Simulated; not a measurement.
# Collinear magnetic orders of Gd2Ti2O7, part 3 of 4

Aim: find out whether Gd2Ti2O7 carries moments, and which collinear order costs least.

Plane-wave spin-polarised DFT; first run at PBEsol with U = 6 eV on Gd f and U = 3 eV on Ti d; each input names its own settings.

So far. Step 2 (Run 1 (ferro ++++++++)): The run ends ferromagnetic, with moments up to 6.81 μB; some typed moments fell under 0.15 μB. Step 3 (Start 2: antiferro +−−++−−+): The run ends antiferromagnetic, with moments up to 6.81 μB; some typed moments fell under 0.15 μB, 0.155 meV an atom below the first run in free energy.

**4. Run 3 (antiferro +−−+−+−+)**

Level of this step: PBEsol with U = 6 eV on Gd f and U = 3 eV on Ti d; plane-wave spin-polarised DFT, collinear, default PAW files, self-consistent single point.

A self-consistent run from these starting moments shows which magnetic state they lead to.

The shells start from the occupation matrices of the lowest run so far, in the hope that the orders share one orbital state.

The input, input.yaml:

```yaml
crystal:
  lattice:
    - [0.0, 5.09341115, 5.09341115]
    - [5.09341115, 0.0, 5.09341115]
    - [5.09341115, 5.09341115, 0.0]
  atoms:
    - { symbol: Gd, position: [0.125, 0.125, 0.625], spin: 7.0 }
    - { symbol: Gd, position: [0.125, 0.625, 0.125], spin: -7.0 }
    - { symbol: Gd, position: [0.625, 0.125, 0.125], spin: -7.0 }
    - { symbol: Gd, position: [0.125, 0.125, 0.125], spin: 7.0 }
    - { symbol: Ti, position: [0.625, 0.625, 0.125], spin: -1.0 }
    - { symbol: Ti, position: [0.625, 0.125, 0.625], spin: 1.0 }
    - { symbol: Ti, position: [0.125, 0.625, 0.625], spin: -1.0 }
    - { symbol: Ti, position: [0.625, 0.625, 0.625], spin: 1.0 }
    - { symbol: O, position: [0.25, 0.25, 0.25] }
    - { symbol: O, position: [0.0, 0.0, 0.0] }
    - { symbol: O, position: [0.54713289, 0.95286711, 0.54713289] }
    - { symbol: O, position: [0.29713289, 0.70286711, 0.29713289] }
    - { symbol: O, position: [0.54713289, 0.54713289, 0.95286711] }
    - { symbol: O, position: [0.95286711, 0.54713289, 0.54713289] }
    - { symbol: O, position: [0.54713289, 0.95286711, 0.95286711] }
    - { symbol: O, position: [0.95286711, 0.95286711, 0.54713289] }
    - { symbol: O, position: [0.95286711, 0.54713289, 0.95286711] }
    - { symbol: O, position: [0.70286711, 0.29713289, 0.29713289] }
    - { symbol: O, position: [0.29713289, 0.70286711, 0.70286711] }
    - { symbol: O, position: [0.70286711, 0.29713289, 0.70286711] }
    - { symbol: O, position: [0.29713289, 0.29713289, 0.70286711] }
    - { symbol: O, position: [0.70286711, 0.70286711, 0.29713289] }
magnetization:
  spin_polarized: true
kpoints:
  mp_grid: { grid: [4, 4, 4] }
hamiltonian:
  xc: pbesol
  hubbard:
    occupation_matrices:
      a0_more:
        matrix:
          - [0.998, 0.0, 0.0, 0.0, 0.0, 0.0, 0.0]
          - [0.0, 0.998, 0.0, 0.0, 0.0, 0.0, 0.0]
          - [0.0, 0.0, 0.998, 0.0, 0.0, 0.0, 0.0]
          - [0.0, 0.0, 0.0, 0.998, 0.0, 0.0, 0.0]
          - [0.0, 0.0, 0.0, 0.0, 0.998, 0.0, 0.0]
          - [0.0, 0.0, 0.0, 0.0, 0.0, 0.998, 0.0]
          - [0.0, 0.0, 0.0, 0.0, 0.0, 0.0, 0.998]
      a0_less:
        matrix:
          - [0.0077, -0.0005, -0.0005, 0.0, -0.0017, 0.0033, -0.0033]
          - [-0.0005, 0.0069, 0.0035, 0.0, 0.001, -0.0006, 0.0012]
          - [-0.0005, 0.0035, 0.0069, 0.0, 0.001, -0.0012, 0.0006]
          - [0.0, 0.0, 0.0, 0.0064, 0.0, 0.0021, 0.0021]
          - [-0.0017, 0.001, 0.001, 0.0, 0.025, -0.0014, 0.0014]
          - [0.0033, -0.0006, -0.0012, 0.0021, -0.0014, 0.0073, -0.0007]
          - [-0.0033, 0.0012, 0.0006, 0.0021, 0.0014, -0.0007, 0.0073]
      a1_more:
        matrix:
          - [0.998, 0.0, 0.0, 0.0, 0.0, 0.0, 0.0]
          - [0.0, 0.998, 0.0, 0.0, 0.0, 0.0, 0.0]
          - [0.0, 0.0, 0.998, 0.0, 0.0, 0.0, 0.0]
          - [0.0, 0.0, 0.0, 0.998, 0.0, 0.0, 0.0]
          - [0.0, 0.0, 0.0, 0.0, 0.998, 0.0, 0.0]
          - [0.0, 0.0, 0.0, 0.0, 0.0, 0.998, 0.0]
          - [0.0, 0.0, 0.0, 0.0, 0.0, 0.0, 0.998]
      a1_less:
        matrix:
          - [0.0077, 0.0005, -0.0005, 0.0, 0.0017, -0.0033, -0.0033]
          - [0.0005, 0.0069, -0.0035, 0.0, 0.001, -0.0006, -0.0012]
          - [-0.0005, -0.0035, 0.0069, 0.0, -0.001, 0.0012, 0.0006]
          - [0.0, 0.0, 0.0, 0.0064, 0.0, -0.0021, 0.0021]
          - [0.0017, 0.001, -0.001, 0.0, 0.025, -0.0014, -0.0014]
          - [-0.0033, -0.0006, 0.0012, -0.0021, -0.0014, 0.0073, 0.0007]
          - [-0.0033, -0.0012, 0.0006, 0.0021, -0.0014, 0.0007, 0.0073]
      a2_more:
        matrix:
          - [0.998, 0.0, 0.0, 0.0, 0.0, 0.0, 0.0]
          - [0.0, 0.998, 0.0, 0.0, 0.0, 0.0, 0.0]
          - [0.0, 0.0, 0.998, 0.0, 0.0, 0.0, 0.0]
          - [0.0, 0.0, 0.0, 0.998, 0.0, 0.0, 0.0]
          - [0.0, 0.0, 0.0, 0.0, 0.998, 0.0, 0.0]
          - [0.0, 0.0, 0.0, 0.0, 0.0, 0.998, 0.0]
          - [0.0, 0.0, 0.0, 0.0, 0.0, 0.0, 0.998]
      a2_less:
        matrix:
          - [0.0077, -0.0005, 0.0005, 0.0, 0.0017, 0.0033, 0.0033]
          - [-0.0005, 0.0069, -0.0035, 0.0, -0.001, -0.0006, -0.0012]
          - [0.0005, -0.0035, 0.0069, 0.0, 0.001, 0.0012, 0.0006]
          - [0.0, 0.0, 0.0, 0.0064, 0.0, 0.0021, -0.0021]
          - [0.0017, -0.001, 0.001, 0.0, 0.025, 0.0014, 0.0014]
          - [0.0033, -0.0006, 0.0012, 0.0021, 0.0014, 0.0073, 0.0007]
          - [0.0033, -0.0012, 0.0006, -0.0021, 0.0014, 0.0007, 0.0073]
      a3_more:
        matrix:
          - [0.998, 0.0, 0.0, 0.0, 0.0, 0.0, 0.0]
          - [0.0, 0.998, 0.0, 0.0, 0.0, 0.0, 0.0]
          - [0.0, 0.0, 0.998, 0.0, 0.0, 0.0, 0.0]
          - [0.0, 0.0, 0.0, 0.998, 0.0, 0.0, 0.0]
          - [0.0, 0.0, 0.0, 0.0, 0.998, 0.0, 0.0]
          - [0.0, 0.0, 0.0, 0.0, 0.0, 0.998, 0.0]
          - [0.0, 0.0, 0.0, 0.0, 0.0, 0.0, 0.998]
      a3_less:
        matrix:
          - [0.0077, 0.0005, 0.0005, 0.0, -0.0017, -0.0033, 0.0033]
          - [0.0005, 0.0069, 0.0035, 0.0, -0.001, -0.0006, 0.0012]
          - [0.0005, 0.0035, 0.0069, 0.0, -0.001, -0.0012, 0.0006]
          - [0.0, 0.0, 0.0, 0.0064, 0.0, -0.0021, -0.0021]
          - [-0.0017, -0.001, -0.001, 0.0, 0.025, 0.0014, -0.0014]
          - [-0.0033, -0.0006, -0.0012, -0.0021, 0.0014, 0.0073, -0.0007]
          - [0.0033, 0.0012, 0.0006, -0.0021, -0.0014, -0.0007, 0.0073]
      a4_more:
        matrix:
          - [0.1729, 0.0173, 0.0173, 0.0, -0.0363]
          - [0.0173, 0.2444, -0.0533, 0.0309, -0.0534]
          - [0.0173, -0.0533, 0.2444, -0.0309, -0.0534]
          - [0.0, 0.0309, -0.0309, 0.1744, 0.0]
          - [-0.0363, -0.0534, -0.0534, 0.0, 0.2443]
      a4_less:
        matrix:
          - [0.1738, 0.0184, 0.0184, 0.0, -0.0352]
          - [0.0184, 0.2443, -0.0536, 0.0311, -0.0535]
          - [0.0184, -0.0536, 0.2443, -0.0311, -0.0535]
          - [0.0, 0.0311, -0.0311, 0.1723, 0.0]
          - [-0.0352, -0.0535, -0.0535, 0.0, 0.2445]
      a5_more:
        matrix:
          - [0.1729, -0.0173, 0.0173, 0.0, 0.0363]
          - [-0.0173, 0.2444, 0.0533, -0.0309, -0.0534]
          - [0.0173, 0.0533, 0.2444, -0.0309, 0.0534]
          - [0.0, -0.0309, -0.0309, 0.1744, 0.0]
          - [0.0363, -0.0534, 0.0534, 0.0, 0.2443]
      a5_less:
        matrix:
          - [0.1738, -0.0184, 0.0184, 0.0, 0.0352]
          - [-0.0184, 0.2443, 0.0536, -0.0311, -0.0535]
          - [0.0184, 0.0536, 0.2443, -0.0311, 0.0535]
          - [0.0, -0.0311, -0.0311, 0.1723, 0.0]
          - [0.0352, -0.0535, 0.0535, 0.0, 0.2445]
      a6_more:
        matrix:
          - [0.1729, 0.0173, -0.0173, 0.0, 0.0363]
          - [0.0173, 0.2444, 0.0533, 0.0309, 0.0534]
          - [-0.0173, 0.0533, 0.2444, 0.0309, -0.0534]
          - [0.0, 0.0309, 0.0309, 0.1744, 0.0]
          - [0.0363, 0.0534, -0.0534, 0.0, 0.2443]
      a6_less:
        matrix:
          - [0.1738, 0.0184, -0.0184, 0.0, 0.0352]
          - [0.0184, 0.2443, 0.0536, 0.0311, 0.0535]
          - [-0.0184, 0.0536, 0.2443, 0.0311, -0.0535]
          - [0.0, 0.0311, 0.0311, 0.1723, 0.0]
          - [0.0352, 0.0535, -0.0535, 0.0, 0.2445]
      a7_more:
        matrix:
          - [0.1729, -0.0173, -0.0173, 0.0, -0.0363]
          - [-0.0173, 0.2444, -0.0533, -0.0309, 0.0534]
          - [-0.0173, -0.0533, 0.2444, 0.0309, 0.0534]
          - [0.0, -0.0309, 0.0309, 0.1744, 0.0]
          - [-0.0363, 0.0534, 0.0534, 0.0, 0.2443]
      a7_less:
        matrix:
          - [0.1738, -0.0184, -0.0184, 0.0, -0.0352]
          - [-0.0184, 0.2443, -0.0536, -0.0311, 0.0535]
          - [-0.0184, -0.0536, 0.2443, 0.0311, 0.0535]
          - [0.0, -0.0311, 0.0311, 0.1723, 0.0]
          - [-0.0352, 0.0535, 0.0535, 0.0, 0.2445]
    sites:
      - { site: 0, l: f, u_eff: 6.0, starting_ns: [{ spin: up, occupation_matrix: a0_more }, { spin: down, occupation_matrix: a0_less }] }
      - { site: 1, l: f, u_eff: 6.0, starting_ns: [{ spin: up, occupation_matrix: a1_less }, { spin: down, occupation_matrix: a1_more }] }
      - { site: 2, l: f, u_eff: 6.0, starting_ns: [{ spin: up, occupation_matrix: a2_less }, { spin: down, occupation_matrix: a2_more }] }
      - { site: 3, l: f, u_eff: 6.0, starting_ns: [{ spin: up, occupation_matrix: a3_more }, { spin: down, occupation_matrix: a3_less }] }
      - { site: 4, l: d, u_eff: 3.0, starting_ns: [{ spin: up, occupation_matrix: a4_less }, { spin: down, occupation_matrix: a4_more }] }
      - { site: 5, l: d, u_eff: 3.0, starting_ns: [{ spin: up, occupation_matrix: a5_more }, { spin: down, occupation_matrix: a5_less }] }
      - { site: 6, l: d, u_eff: 3.0, starting_ns: [{ spin: up, occupation_matrix: a6_less }, { spin: down, occupation_matrix: a6_more }] }
      - { site: 7, l: d, u_eff: 3.0, starting_ns: [{ spin: up, occupation_matrix: a7_more }, { spin: down, occupation_matrix: a7_less }] }
    projectors: ortho-atomic
scf:
  occupations: { method: fermi_dirac, width: 0.1 }
  lower_state_search: "off"
checkpoint:
  write: ground.run
  compress: false
  write_wavefunctions: false
  write_every: 100000
```

The run is started by

```sh
> dft run input.yaml --threads 32 --pin off --max-ram 92160MiB --backend cuda --events-out ev --progress --plain --runs-dir out --max-vram 78GiB
```

Numbers of over 12 decimals in the logs are rounded to 6 here.

Log:

```text
[...]
GPU FFT provider: cuFFT
GPU libraries: cuBLAS 13.8.1, cuFFT 12.4.0, cuSOLVER 12.3.2
[...]
Crystal: 22 atoms, lattice volume = 264.275 Å³
Basis set: ecut = 420 eV, 5065 PW (Γ)
Bands: 142, of which v1, the nominal top of the filled ones, is band 102 counted from 1 (101 counted from 0)
Symmetry: 2 space group operations
[...]
k-points: 36 of 64
[...]
electrons in the specified blocks: 36.8524 specified, 36.8787 found
[...]
site 3 (l=f) ↑: largest change of an orbital's occupation 0.0011; electrons 6.9860 specified, 6.9926 found; spectral distance 0.0026
  site 1 (l=f) ↓: largest change of an orbital's occupation 0.0011; electrons 6.9860 specified, 6.9926 found; spectral distance 0.0026
[...]
and 8 further, of a largest change up to 0.0001
Occupation matrices written to <dir>
[key lines of the parts left out:]
SCF converged after 14 iterations
Magnetization: -0.0000 μB (102.0000 up, 102.0000 down)
Free energy (F): -54686.640188 eV
Fermi energy:    12.287517 eV
```

Run time: 4.2 s. Hardware: 1 × NVIDIA GB200 with 32 threads of Arm Neoverse V2, shared host; peak memory 1.5 GiB; 36 s of CPU time.

Site moment by atom:

```
atom  site moment (μB)
 Gd1              6.81
 Gd2             -6.81
 Gd3             -6.81
 Gd4              6.81
 Ti5              0.00
 Ti6              0.00
 Ti7              0.00
 Ti8              0.00
  O9              0.00
 O10              0.00
 O11              0.00
 O12              0.00
 O13              0.01
 O14              0.00
 O15              0.00
 O16             -0.01
 O17              0.00
 O18              0.00
 O19              0.00
 O20              0.00
 O21             -0.01
 O22              0.01
```

The run ends antiferromagnetic, with moments up to 6.81 μB; some typed moments fell under 0.15 μB, 0.155 meV an atom below the first run in free energy.

**5. Run 4 (antiferro ++−−−−++)**

A self-consistent run from these starting moments shows which magnetic state they lead to.

The shells start from the occupation matrices of the lowest run so far, in the hope that the orders share one orbital state.

Edit input.yaml of step 4 so:

```diff
@@ -7,8 +7,8 @@
     - { symbol: Gd, position: [0.125, 0.125, 0.625], spin: 7.0 }
-    - { symbol: Gd, position: [0.125, 0.625, 0.125], spin: -7.0 }
+    - { symbol: Gd, position: [0.125, 0.625, 0.125], spin: 7.0 }
     - { symbol: Gd, position: [0.625, 0.125, 0.125], spin: -7.0 }
-    - { symbol: Gd, position: [0.125, 0.125, 0.125], spin: 7.0 }
+    - { symbol: Gd, position: [0.125, 0.125, 0.125], spin: -7.0 }
     - { symbol: Ti, position: [0.625, 0.625, 0.125], spin: -1.0 }
-    - { symbol: Ti, position: [0.625, 0.125, 0.625], spin: 1.0 }
-    - { symbol: Ti, position: [0.125, 0.625, 0.625], spin: -1.0 }
+    - { symbol: Ti, position: [0.625, 0.125, 0.625], spin: -1.0 }
+    - { symbol: Ti, position: [0.125, 0.625, 0.625], spin: 1.0 }
     - { symbol: Ti, position: [0.625, 0.625, 0.625], spin: 1.0 }
@@ -166,8 +166,8 @@
       - { site: 0, l: f, u_eff: 6.0, starting_ns: [{ spin: up, occupation_matrix: a0_more }, { spin: down, occupation_matrix: a0_less }] }
-      - { site: 1, l: f, u_eff: 6.0, starting_ns: [{ spin: up, occupation_matrix: a1_less }, { spin: down, occupation_matrix: a1_more }] }
+      - { site: 1, l: f, u_eff: 6.0, starting_ns: [{ spin: up, occupation_matrix: a1_more }, { spin: down, occupation_matrix: a1_less }] }
       - { site: 2, l: f, u_eff: 6.0, starting_ns: [{ spin: up, occupation_matrix: a2_less }, { spin: down, occupation_matrix: a2_more }] }
-      - { site: 3, l: f, u_eff: 6.0, starting_ns: [{ spin: up, occupation_matrix: a3_more }, { spin: down, occupation_matrix: a3_less }] }
+      - { site: 3, l: f, u_eff: 6.0, starting_ns: [{ spin: up, occupation_matrix: a3_less }, { spin: down, occupation_matrix: a3_more }] }
       - { site: 4, l: d, u_eff: 3.0, starting_ns: [{ spin: up, occupation_matrix: a4_less }, { spin: down, occupation_matrix: a4_more }] }
-      - { site: 5, l: d, u_eff: 3.0, starting_ns: [{ spin: up, occupation_matrix: a5_more }, { spin: down, occupation_matrix: a5_less }] }
-      - { site: 6, l: d, u_eff: 3.0, starting_ns: [{ spin: up, occupation_matrix: a6_less }, { spin: down, occupation_matrix: a6_more }] }
+      - { site: 5, l: d, u_eff: 3.0, starting_ns: [{ spin: up, occupation_matrix: a5_less }, { spin: down, occupation_matrix: a5_more }] }
+      - { site: 6, l: d, u_eff: 3.0, starting_ns: [{ spin: up, occupation_matrix: a6_more }, { spin: down, occupation_matrix: a6_less }] }
       - { site: 7, l: d, u_eff: 3.0, starting_ns: [{ spin: up, occupation_matrix: a7_more }, { spin: down, occupation_matrix: a7_less }] }
```

Log:

```text
[...]
Free energy (F): -54686.640188 eV
[...]
Internal energy: -54686.640188 eV  (E = F + TS)
E sigma→0 (E₀):  -54686.640188 eV
Entropy (-TS):   -0.000000 eV (-0.000 meV/atom)
Fermi energy:    12.287517 eV
[...]
--- Specified on-site occupations, and those of the state reported ---
  electrons in the specified blocks: 36.8524 specified, 36.8787 found
[...]
and 8 further, of a largest change up to 0.0011
Occupation matrices written to <dir>
[key lines of the parts left out:]
SCF converged after 14 iterations
Magnetization: 0.0000 μB (102.0000 up, 102.0000 down)
```

It took 2.5 s on 1 × NVIDIA GB200 with 32 threads; peak memory 1.4 GiB; 21 s of CPU time.

The run ends antiferromagnetic, with moments up to 6.81 μB; some typed moments fell under 0.15 μB, 0.155 meV an atom below the first run in free energy.

**6. Run 5 (ferri +++−−−+−)**

To compare like with like, the orbital state of the lowest run so far is carried over.

Edit input.yaml of step 5 so:

```diff
@@ -8,3 +8,3 @@
     - { symbol: Gd, position: [0.125, 0.625, 0.125], spin: 7.0 }
-    - { symbol: Gd, position: [0.625, 0.125, 0.125], spin: -7.0 }
+    - { symbol: Gd, position: [0.625, 0.125, 0.125], spin: 7.0 }
     - { symbol: Gd, position: [0.125, 0.125, 0.125], spin: -7.0 }
@@ -13,3 +13,3 @@
     - { symbol: Ti, position: [0.125, 0.625, 0.625], spin: 1.0 }
-    - { symbol: Ti, position: [0.625, 0.625, 0.625], spin: 1.0 }
+    - { symbol: Ti, position: [0.625, 0.625, 0.625], spin: -1.0 }
     - { symbol: O, position: [0.25, 0.25, 0.25] }
@@ -167,3 +167,3 @@
       - { site: 1, l: f, u_eff: 6.0, starting_ns: [{ spin: up, occupation_matrix: a1_more }, { spin: down, occupation_matrix: a1_less }] }
-      - { site: 2, l: f, u_eff: 6.0, starting_ns: [{ spin: up, occupation_matrix: a2_less }, { spin: down, occupation_matrix: a2_more }] }
+      - { site: 2, l: f, u_eff: 6.0, starting_ns: [{ spin: up, occupation_matrix: a2_more }, { spin: down, occupation_matrix: a2_less }] }
       - { site: 3, l: f, u_eff: 6.0, starting_ns: [{ spin: up, occupation_matrix: a3_less }, { spin: down, occupation_matrix: a3_more }] }
@@ -172,3 +172,3 @@
       - { site: 6, l: d, u_eff: 3.0, starting_ns: [{ spin: up, occupation_matrix: a6_more }, { spin: down, occupation_matrix: a6_less }] }
-      - { site: 7, l: d, u_eff: 3.0, starting_ns: [{ spin: up, occupation_matrix: a7_more }, { spin: down, occupation_matrix: a7_less }] }
+      - { site: 7, l: d, u_eff: 3.0, starting_ns: [{ spin: up, occupation_matrix: a7_less }, { spin: down, occupation_matrix: a7_more }] }
     projectors: ortho-atomic
```

Log:

```text
[...]
Crystal: 22 atoms, lattice volume = 264.275 Å³
Basis set: ecut = 420 eV, 5065 PW (Γ)
Bands: 142, of which v1, the nominal top of the filled ones, is band 102 counted from 1 (101 counted from 0)
Symmetry: 2 space group operations
k-points: 36 of 64
[...]
Starting moments: Σ|m| = 32 μB on 8 of 22 sites
[...]
Free energy (F): -54686.639335 eV
[...]
Internal energy: -54686.639335 eV  (E = F + TS)
E sigma→0 (E₀):  -54686.639335 eV
Entropy (-TS):   -0.000000 eV (-0.000 meV/atom)
Fermi energy:    12.288263 eV
[...]
--- Specified on-site occupations, and those of the state reported ---
  electrons in the specified blocks: 36.8524 specified, 36.8781 found
[...]
and 8 further, of a largest change up to 0.0011
Occupation matrices written to <dir>
[key lines of the parts left out:]
SCF converged after 14 iterations
Magnetization: 14.0000 μB (109.0000 up, 95.0000 down)
```

Wall time 3.9 s (1 × NVIDIA GB200 with 32 threads); peak memory 1.6 GiB; 38 s of CPU time.

The run ends ferrimagnetic, with moments up to 6.81 μB; some typed moments fell under 0.15 μB, 0.116 meV an atom below the first run in free energy.

(Part 3 of 4 ends here.)

[Logs and program files are shortened in this print: banners, set-up blocks, solver, clock and traceback lines can be left out without a mark of their own.]

[Logs are printed without paths, hosts, clocks, repeated set-up lines and the standing remarks that a program may print on its own settings, such as how far it seeks lower states.]

[Hosts, paths, dates, database ids (printed as entryN), source tags and the programs' standing remarks are cut or masked in the printed files.]

[Where a cell is said to come from a database of computed structures, the database is the Materials Project.]
